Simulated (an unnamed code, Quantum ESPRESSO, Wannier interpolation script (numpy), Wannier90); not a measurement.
# Rh: intrinsic spin Hall effect, part 2 of 2

Wanted: a Wannier model of Rh with spin–orbit coupling and its spin Hall conductivity.

Quantum ESPRESSO and Wannier90; PBE, plane waves, spinors with spin–orbit coupling; Wannier interpolation.

So far. Step 2 (SCF on spinors): The run, held to time reversal, converged; its Fermi energy lies at 22.79 eV on this program's zero.

The database entry behind the starting cell differs from later determinations by our own check (an axis about 0.2 % short against later determinations), so it need not match the best structure at ambient conditions.

### Step 7. Check of the interpolation

Level of this step: PBE plane-wave DFT on spinors with spin-orbit coupling, PseudoDojo norm-conserving fully relativistic potentials; Wannier interpolation (Wannier90).

Before any sum the model is held against the path.

File w.win:

```
(the same file with)
geninterp = true
```

Run with:

```sh
OMP_NUM_THREADS=1 postw90.x w > geninterp.out
```

What it wrote:

```text
[excerpt: banners, tables of k-points and intermediate centres left out]
                                    SYSTEM
                                    ------
                              Lattice Vectors (Ang)
                    a_1     0.000000   1.897850   1.897850
                    a_2     1.897850   0.000000   1.897850
                    a_3     1.897850   1.897850   0.000000
                   Unit Cell Volume:      13.67148  (Ang^3)
                        Reciprocal-Space Vectors (Ang^-1)
                    b_1    -1.655343   1.655343   1.655343
                    b_2     1.655343  -1.655343   1.655343
                    b_3     1.655343   1.655343  -1.655343
 *----------------------------------------------------------------------------*
 |   Site       Fractional Coordinate          Cartesian Coordinate (Ang)     |
 +----------------------------------------------------------------------------+
 | rh   1   0.00000   0.00000   0.00000   |    0.00000   0.00000   0.00000    |
 *----------------------------------------------------------------------------*
 *-------------------------------- POSTW90 -----------------------------------*
 |  Number of Wannier Functions               :                18             |
 |  Number of electrons per state             :                 1             |
 |  Scissor shift applied to conduction bands :             0.000             |
 |  Number of valence bands                   :       not defined             |
 |  Fermi energy (eV)                         :             0.000             |
 |  Output verbosity (1=low, 5=high)          :                 1             |
 |  Timing Level (1=low, 5=high)              :                 1             |
 |  Optimisation (0=memory, 3=speed)          :                 3             |
[... cut ...]
 |  Global interpolation k-points defined     :                 F             |
 *----------------------------------------------------------------------------*
 *----------------------------------------------------------------------------*
 *------------------------Generic Band Interpolation--------------------------*
 |  Compute Properties at given k-points      :                 T             |
 |  Calculate band gradients                  :                 F             |
 |  Write data into a single file             :                 T             |
 *----------------------------------------------------------------------------*
 *---------------------------------- K-MESH ----------------------------------*
 +----------------------------------------------------------------------------+
 |                    Distance to Nearest-Neighbour Shells                    |
 |                    ------------------------------------                    |
 |          Shell             Distance (Ang^-1)          Multiplicity         |
 |          -----             -----------------          ------------         |
 +----------------------------------------------------------------------------+
 | The b-vectors are chosen automatically                                     |
 | The following shells are used:                       1                     |
 +----------------------------------------------------------------------------+
 |                        Shell   # Nearest-Neighbours                        |
 |                        -----   --------------------                        |
 |                          1               8                                 |
 +----------------------------------------------------------------------------+
 | Completeness relation is fully satisfied [Eq. (B1), PRB 56, 12847 (1997)]  |
 +----------------------------------------------------------------------------+
 |                  b_k Vectors (Ang^-1) and Weights (Ang^2)                  |
 |                  ----------------------------------------                  |
 |            No.         b_k(x)      b_k(y)      b_k(z)        w_b           |
 |            ---        --------------------------------     --------        |
 +----------------------------------------------------------------------------+
 |                           b_k Directions (Ang^-1)                          |
 |                           -----------------------                          |
 |            No.           x           y           z                         |
 |            ---        --------------------------------                     |
 +----------------------------------------------------------------------------+
 Reading restart information from file w.chk :
 written on   at 19:30:55 ... done
 *---------------------------------------------------------------------------*
 |                      Generic Band Interpolation routines                  |
 *---------------------------------------------------------------------------*
 |                                All done.                                  |
 *---------------------------------------------------------------------------*
 All done: postw90 exiting
```

Wannier model against the run's bands. Electronic bands along the path, in eV, zero at the Fermi level; # counts the bands kept:

```tsv
point	#5	#6	#7	#8	#9	#10	#11	#12
Γ	-3.15	-3.15	-2.90	-2.90	-0.94	-0.94	-0.94	-0.94
halfway	-2.07	-2.07	-1.45	-1.45	-1.34	-1.34	-0.21	-0.21
X	0.56	0.56	0.94	0.94	1.20	1.20	3.76	3.76
halfway	-0.38	-0.38	0.20	0.20	0.91	0.91	5.60	5.60
U	-2.04	-2.04	-0.65	-0.65	0.44	0.44	8.55	8.55
halfway	-3.50	-3.50	-1.22	-1.22	0.65	0.65	8.75	8.75
K	-2.04	-2.04	-0.65	-0.65	0.44	0.44	8.55	8.55
halfway	-2.93	-2.93	-1.92	-1.92	-1.77	-1.77	0.93	0.93
Γ	-3.15	-3.15	-2.90	-2.90	-0.94	-0.94	-0.94	-0.94
halfway	-2.87	-2.87	-2.54	-2.54	-0.86	-0.86	-0.68	-0.68
L	-3.00	-3.00	0.55	0.55	0.72	0.72	0.76	0.76
```

The same for DFT:

```tsv
point	#5	#6	#7	#8	#9	#10	#11	#12
Γ	-3.15	-3.15	-2.90	-2.90	-0.94	-0.94	-0.94	-0.94
X	0.56	0.56	0.94	0.94	1.20	1.20	3.31	3.31
U	-2.04	-2.04	-0.65	-0.65	0.45	0.45	7.94	7.94
K	-2.04	-2.04	-0.65	-0.65	0.45	0.45	7.94	7.94
Γ	-3.15	-3.15	-2.90	-2.90	-0.94	-0.94	-0.94	-0.94
L	-3.00	-3.00	0.55	0.55	0.72	0.72	0.76	0.76
```

Numbers from this step:

| Quantity | Value |
| --- | --- |
| miss along the path near the Fermi energy, r.m.s. | 0.0216 eV |
| miss along the path near the Fermi energy, largest | 0.1567 eV |

### Step 8. Berry-phase sums

The spin Berry curvature peaks sharply where spin–orbit coupling splits states near the Fermi energy, so the sum is repeated on finer meshes, and a temperature smooths the occupation step.

A script takes Wannier90's subspace and gauge as they are, with no iterations of its own, and reads the exact spin matrices. Pairs of states closer than 0.02 eV are damped in the spin and orbital sums (the key broadening serves the optics alone). Meshes are rounded to multiples of the Wannier mesh, and the results are averaged over the point group, which imposes its zeros and equalities. The key l_leaves_out drops the listed p shells from the orbital operator. 

File berry.in:

```
seed = w
model = wannier90
reduce_mesh = true
fermi_energy = 22.79232
temperature = 300
threads = 2
electrons = 9
meshes = 42 42 42  96 96 96  144 144 144
outer_window = 14.64 65.16
frozen_window = 14.64 25.79
l_leaves_out = 2  # p shells of the metals
broadening = 0.1
```

Run with:

```sh
python berry.py berry.in
```

What it wrote:

```text
Wannier interpolation of Berry-phase quantities

 bands 38, functions 18, k-points 216 (6 6 6), neighbours 8
 states in the outer window: 30 to 36; frozen: 10 to 12
 subspace: Omega_I = 14.1592 A^2 [...]; least singular value of the projections 1.24e-01; [...]; share on the trial orbitals 0.9923
 total spread 24.9570 A^2
   n      centre (A)                     spread (A^2)
   1    0.0000    0.0000    0.0000     2.1005
   2    0.0000    0.0000    0.0000     2.1005
   3    0.0000    0.0000    0.0000     2.2376
   4    0.0000    0.0000    0.0000     2.2376
   5    0.0000    0.0000    0.0000     2.2376
   6    0.0000    0.0000    0.0000     2.2376
[...]
sums are averaged over 96 operations of the point group (48 with time reversal)
 Fermi level of the model for 9 electrons at 300 K: 22.8478 eV (+56 meV from the typed one)
 model ready after 6 s

 anomalous Hall conductivity at the Fermi level (S/cm)
   mesh            T = 0: yz          zx          xy    |  T: yz          zx          xy       seconds   points summed
   42   42   42          0.0         0.0         0.0  |         0.0         0.0         0.0      16.7     74088
   96   96   96          0.0         0.0         0.0  |         0.0         0.0         0.0       6.9     31320
  144  144  144          0.0         0.0         0.0  |         0.0         0.0         0.0      19.8     89208
 mesh 42 42 42: spin Hall z:xy x:yz y:zx     974.6     974.6     974.6; orbital    3769.2    3769.2    3769.2; Nernst   0.000   0.000   0.000
 mesh 96 96 96: spin Hall z:xy x:yz y:zx     980.7     980.7     980.7; orbital    3769.4    3769.4    3769.4; Nernst   0.000   0.000   0.000
 mesh 144 144 144: spin Hall z:xy x:yz y:zx     980.4     980.4     980.4; orbital    3770.9    3770.9    3770.9; Nernst   0.000   0.000   0.000
 largest part removed by the averaging on the shifted mesh 42 42 42 (noise of model and mesh): ahc 0, shc 12, ohc 21

 at the Fermi level, T = 300 K: states below 9.000, density of states 1.267 /eV a cell
[...]
plasma energies xx yy zz (eV):    9.835    9.835    9.835
[...]
spin Hall conductivity ((hbar/e) S/cm); rows current, columns field
   x         0.0        0.0        0.0
             0.0        0.0      980.4
             0.0     -980.4        0.0
   y         0.0        0.0     -980.4
             0.0        0.0        0.0
           980.4        0.0        0.0
   z         0.0      980.4        0.0
          -980.4        0.0        0.0
             0.0        0.0        0.0
 orbital (atom-centred) Hall conductivity ((hbar/e) S/cm); rows current, columns field
   x         0.0        0.0        0.0
             0.0        0.0     3770.9
             0.0    -3770.9        0.0
   y         0.0        0.0    -3770.9
             0.0        0.0        0.0
          3770.9        0.0        0.0
   z         0.0     3770.9        0.0
         -3770.9        0.0        0.0
             0.0        0.0        0.0
[...]
done after 49 s
```

Wall time 49 s (2 threads); peak memory 0.25 GiB; 96 s of CPU time.

Counting electrons on the dense mesh moves the Fermi energy by +56 meV from the typed one; the mesh and smearing of the self-consistent run and the miss of the model all enter. All sums of the script use the moved value.

The model follows the run's bands within 1.5 eV of the Fermi energy to 22 meV r.m.s. and 157 meV at worst, inside the 50 and 400 meV that were set as limits.

On the meshes from coarse to fine the spin Hall component z:xy at 300 K reads 975, 981 and 980 (hbar/e) S/cm. The last step changes it by under 1 %, so at the Fermi energy the sum has settled for this model.

T = 300 K, mesh [144, 144, 144]. Table of spin Hall conductivity, z:xy = x:yz = y:zx by shift of the Fermi energy, zero at the neutral filling:

```tsv
shift of the Fermi energy (eV)	spin Hall conductivity, z:xy = x:yz = y:zx ((hbar/e) S/cm)
-1.50	-181
-1.40	-146
-1.30	-130
-1.20	-170
-1.10	-285
-1.00	-211
-0.90	-64.2
-0.80	21
-0.65	137
-0.55	214
-0.45	292
-0.35	366
-0.25	479
-0.15	637
-0.05	850
0.00	980
0.05	1118
0.15	1374
0.25	1466
0.35	1400
0.45	1378
0.55	1329
0.65	1095
0.80	814
0.90	642
1.00	474
1.10	351
1.20	300
1.30	268
1.40	242
1.50	220
```

Lorentzian half width 0.1 eV; sound only where both levels lie in the frozen window. Table of interband conductivity, Re xx = Re yy = Re zz by photon energy:

photon energy (eV), interband conductivity, Re xx = Re yy = Re zz (S/cm) and a bar from the least value:
```
   0.0000       2553 #
   0.2500       6076 ################
   0.5000       7016 ###################
   0.7500       7190 ####################
   1.0000       8271 #########################
   1.2500       9315 #############################
   1.5000       9586 ##############################
   1.7500       9003 ############################
   2.0000       7421 #####################
   2.2500       6728 ##################
   2.5000       6413 #################
   2.7500       6208 ################
   3.0000       6912 ###################
   3.2500       6677 ##################
   3.5000       4873 ###########
   3.7500       3384 ####
   4.0000       2805 ##
   4.2500       2586 #
   4.5000       2586 #
   4.7500       2727 ##
   5.0000       2555 #
   5.2500       2363 
   5.5000       2300 
   5.7500       2605 #
   6.0000       2690 ##
```

### Step 9. Spin Hall conductivity by postw90

postw90 gives one component by its own formula, as a check of size and sign.

File w.win:

```
(the same file with)
berry = true
berry_task = shc
shc_method = qiao
berry_kmesh = 24 24 24
shc_alpha = 1
shc_beta = 2
shc_gamma = 3
kubo_adpt_smr = false
kubo_smr_fixed_en_width = 0.02
fermi_energy_min = 21.7923
fermi_energy_max = 23.7923
fermi_energy_step = 0.1
```

Run with:

```sh
OMP_NUM_THREADS=1 mpirun -n 2 postw90.x w > shc.out
```

What it wrote:

```text
[excerpt: banners, tables of k-points and intermediate centres left out]
                                    SYSTEM
                                    ------
                              Lattice Vectors (Ang)
                    a_1     0.000000   1.897850   1.897850
                    a_2     1.897850   0.000000   1.897850
                    a_3     1.897850   1.897850   0.000000
                   Unit Cell Volume:      13.67148  (Ang^3)
                        Reciprocal-Space Vectors (Ang^-1)
                    b_1    -1.655343   1.655343   1.655343
                    b_2     1.655343  -1.655343   1.655343
                    b_3     1.655343   1.655343  -1.655343
 *----------------------------------------------------------------------------*
 |   Site       Fractional Coordinate          Cartesian Coordinate (Ang)     |
 +----------------------------------------------------------------------------+
 | rh   1   0.00000   0.00000   0.00000   |    0.00000   0.00000   0.00000    |
 *----------------------------------------------------------------------------*
 *-------------------------------- POSTW90 -----------------------------------*
 |  Number of Wannier Functions               :                18             |
 |  Number of electrons per state             :                 1             |
 |  Scissor shift applied to conduction bands :             0.000             |
 |  Number of valence bands                   :       not defined             |
 |  Fermi energy     :      21 steps from   21.792 to   23.792 eV             |
 |  Output verbosity (1=low, 5=high)          :                 1             |
 |  Timing Level (1=low, 5=high)              :                 1             |
 |  Optimisation (0=memory, 3=speed)          :                 3             |
[... cut ...]
 +----------------------------------------------------------------------------+
 | Completeness relation is fully satisfied [Eq. (B1), PRB 56, 12847 (1997)]  |
 +----------------------------------------------------------------------------+
 |                  b_k Vectors (Ang^-1) and Weights (Ang^2)                  |
 |                  ----------------------------------------                  |
 |            No.         b_k(x)      b_k(y)      b_k(z)        w_b           |
 |            ---        --------------------------------     --------        |
 +----------------------------------------------------------------------------+
 |                           b_k Directions (Ang^-1)                          |
 |                           -----------------------                          |
 |            No.           x           y           z                         |
 |            ---        --------------------------------                     |
 +----------------------------------------------------------------------------+
 Reading restart information from file w.chk :
 written on   at 19:30:55 ... done
 Reading overlaps from w.mmn in get_AA_R
 Reading spin matrices from w.spn in get_SS_R : Created
 Reading spin matrices from w.spn in get_SHC_R : Created
 Reading overlaps from w.mmn in get_SHC_R
 Properties calculated in module  b e r r y
   * Spin Hall Conductivity
     Qiao's SHC (Phys.Rev.B 98.214402)
     Fermi energy scan
 Calculation started
 Interpolation grid: 24 24 24
 Using fixed smearing
       fixed smearing width    0.020 eV
 Output data files related to Spin Hall conductivity:
   * w-shc-fermiscan.dat
 All done: postw90 exiting
```

T = 0 K, mesh [24, 24, 24]. Table of spin Hall conductivity, z:xy by shift of the Fermi energy, zero at the Fermi energy typed for the model:

```tsv
shift of the Fermi energy (eV)	spin Hall conductivity, z:xy ((hbar/e) S/cm)
-1.000	-772
-0.900	-464
-0.800	-36.3
-0.700	27.1
-0.600	108
-0.500	282
-0.400	241
-0.300	470
-0.200	465
-0.100	993
0.000	1017
0.100	1562
0.200	1390
0.300	962
0.400	1548
0.500	1642
0.600	2148
0.700	1144
0.800	904
0.900	670
1.000	424
```

The scan is centred on the Fermi energy typed for the model. At zero temperature and on this coarse mesh it is a rough check: at zero shift it gives 1017, and the dense sum at 300 K gave 980 for this component, at a Fermi energy moved by +56 meV.

### Step 10. By hand

The volume an atom is 13.67 Å³, and its cube root, d = 2.39 Å, serves as a length scale. One conductance quantum over that length gives (e²/h)/d = 3.874×10⁻⁵ S / 2.39×10⁻⁸ cm = 1621 S/cm. The computed 980 (ħ/e) × S/cm is 0.60 of that. For a sample with a resistivity of 50 μΩ cm (σ = 2×10⁴ S/cm, a value assumed for the example) the spin Hall angle, θ = (2e/ħ) σ_s/σ, would be 2 × 980/20000 = 9.8 %; authors who leave out the factor 2 quote half of that.

### Step 11. Results

- spin Hall conductivity z:xy (spin:current,field) at 300 K: 980 (hbar/e) S/cm
- orbital Hall conductivity z:xy at 300 K, atom-centred L of d and f shells and p of p-block atoms: 3771 (hbar/e) S/cm
- Wannier functions: 18, miss along the path 22 meV r.m.s. near the Fermi energy

In words: The spin Hall conductivity z:xy is 980 (hbar/e) S/cm, a sizeable value. Within ±1.0 eV this spin Hall component is largest in size, about 1466, with the Fermi energy shifted by 0.25 eV, and it changes sign in that range; away from zero shift the mesh wasn't checked. Along the transition series the intrinsic spin Hall conductivity tends to be negative up to about seven s and d electrons an atom and positive beyond, following the sign of L·S. This crystal has 9, and its sign follows the trend. Only the intrinsic part is computed; wherever there are carriers, scattering adds side-jump and skew parts of either sign.

[Logs and program files are shortened in this print: banners, set-up blocks, solver, clock and traceback lines can be left out without a mark of their own.]

[Logs are printed without paths, hosts, clocks, repeated set-up lines and the standing remarks that a program may print on its own settings, such as how far it seeks lower states.]

[Hosts, paths, dates, database ids (printed as entryN), source tags and the programs' standing remarks are cut or masked in the printed files.]

[Where a cell is said to come from a database of computed structures, the database is the Materials Project.]

[Lattice constants of own cells that a recipe calls measured were typed without a cited source.]

[This study's Quantum ESPRESSO runs used version 7.5.]
